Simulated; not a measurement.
Entries from a set of simulations; values are calculated unless marked as measured.

## Heat carried by phonons in MgO (Periclase, Fm-3m)

Symmetry: Fm-3m, No. 225, cubic system. The conventional cell has a = 4.161 Å, b = 4.161 Å, c = 4.161 Å, α = 90.00°, β = 90.00°, γ = 90.00°. Nearest to Mg lie 6 O at 2.08 Å. Nearest to O lie 6 Mg at 2.08 Å. Farther neighbours and most contacts between anions are not listed.

```yaml
method: DFT LDA, scalar-relativistic, plane waves, PAW; PAW set soft_1
program: unnamed code
settings_of_one_run: cutoff 420 eV, 12×12×12 k-mesh, fixed occupations, search for lower states off, third order supercell 3×3×3, pair cutoff 3.092 Å, distances inside cutoff 2, atoms in the supercell 54, q-mesh of the transport sums 15×15×15, isotopes natural, dipole term asked on, 6×6×6 q-mesh, PAW set soft 1
cost: 4 runs, 2.9 min in all on 1 × NVIDIA GB200 with 18 threads of Arm Neoverse V2, shared host (the runs of this entry)
notes: The database entry behind the starting cell differs from later determinations by our own check (about 0.1 % long). The program’s warnings: rigid motions undeclared. A measured thermal conductivity near room temperature is 60 W/m/K (arXiv:1611.05714); the calculated 66.1 W/m/K differs by +10 %. The relaxed cell is 4 % smaller in volume than the database cell, which stiffens most phonons and usually raises κ; no run here tested that. Four-phonon, defect and boundary scattering, which are left out, would lower the calculated value; thermal expansion is left out too. The conductivities include the coherence part between close branches; the shares for grains, isotopes, branches and paths are of the relaxation-time populations alone. Cubic couplings among atoms farther apart than the pair cutoff are dropped, and neither the cutoff nor the q-mesh was shown to be converged here.
highest_frequency: 714.4 cm⁻¹
debye_temperature_from_the_second_moment: 778 K
kappa_at_300_k_relaxation_time: 59.08 W/m/K
kappa_at_300_k_full_solution: 66.14 W/m/K
mean_free_path_at_half_of_kappa: 32.8 nm
share_of_kappa_above_the_three_lowest_branches: 0.131
```

The lattice of MgO (Periclase) conducts 66.1 W/(m K) at 300 K by LDA (mean over directions, full solution). The full solution lies +12 % from the relaxation-time value at 300 K.

[Logs are printed without paths, hosts, clocks, repeated set-up lines and the standing remarks that a program may print on its own settings, such as how far it seeks lower states.]

[Hosts, paths, dates, database ids (printed as entryN), source tags and the programs' standing remarks are cut or masked in the printed files.]

[A step with changed settings may run another functional than the one named; its input shows which.]
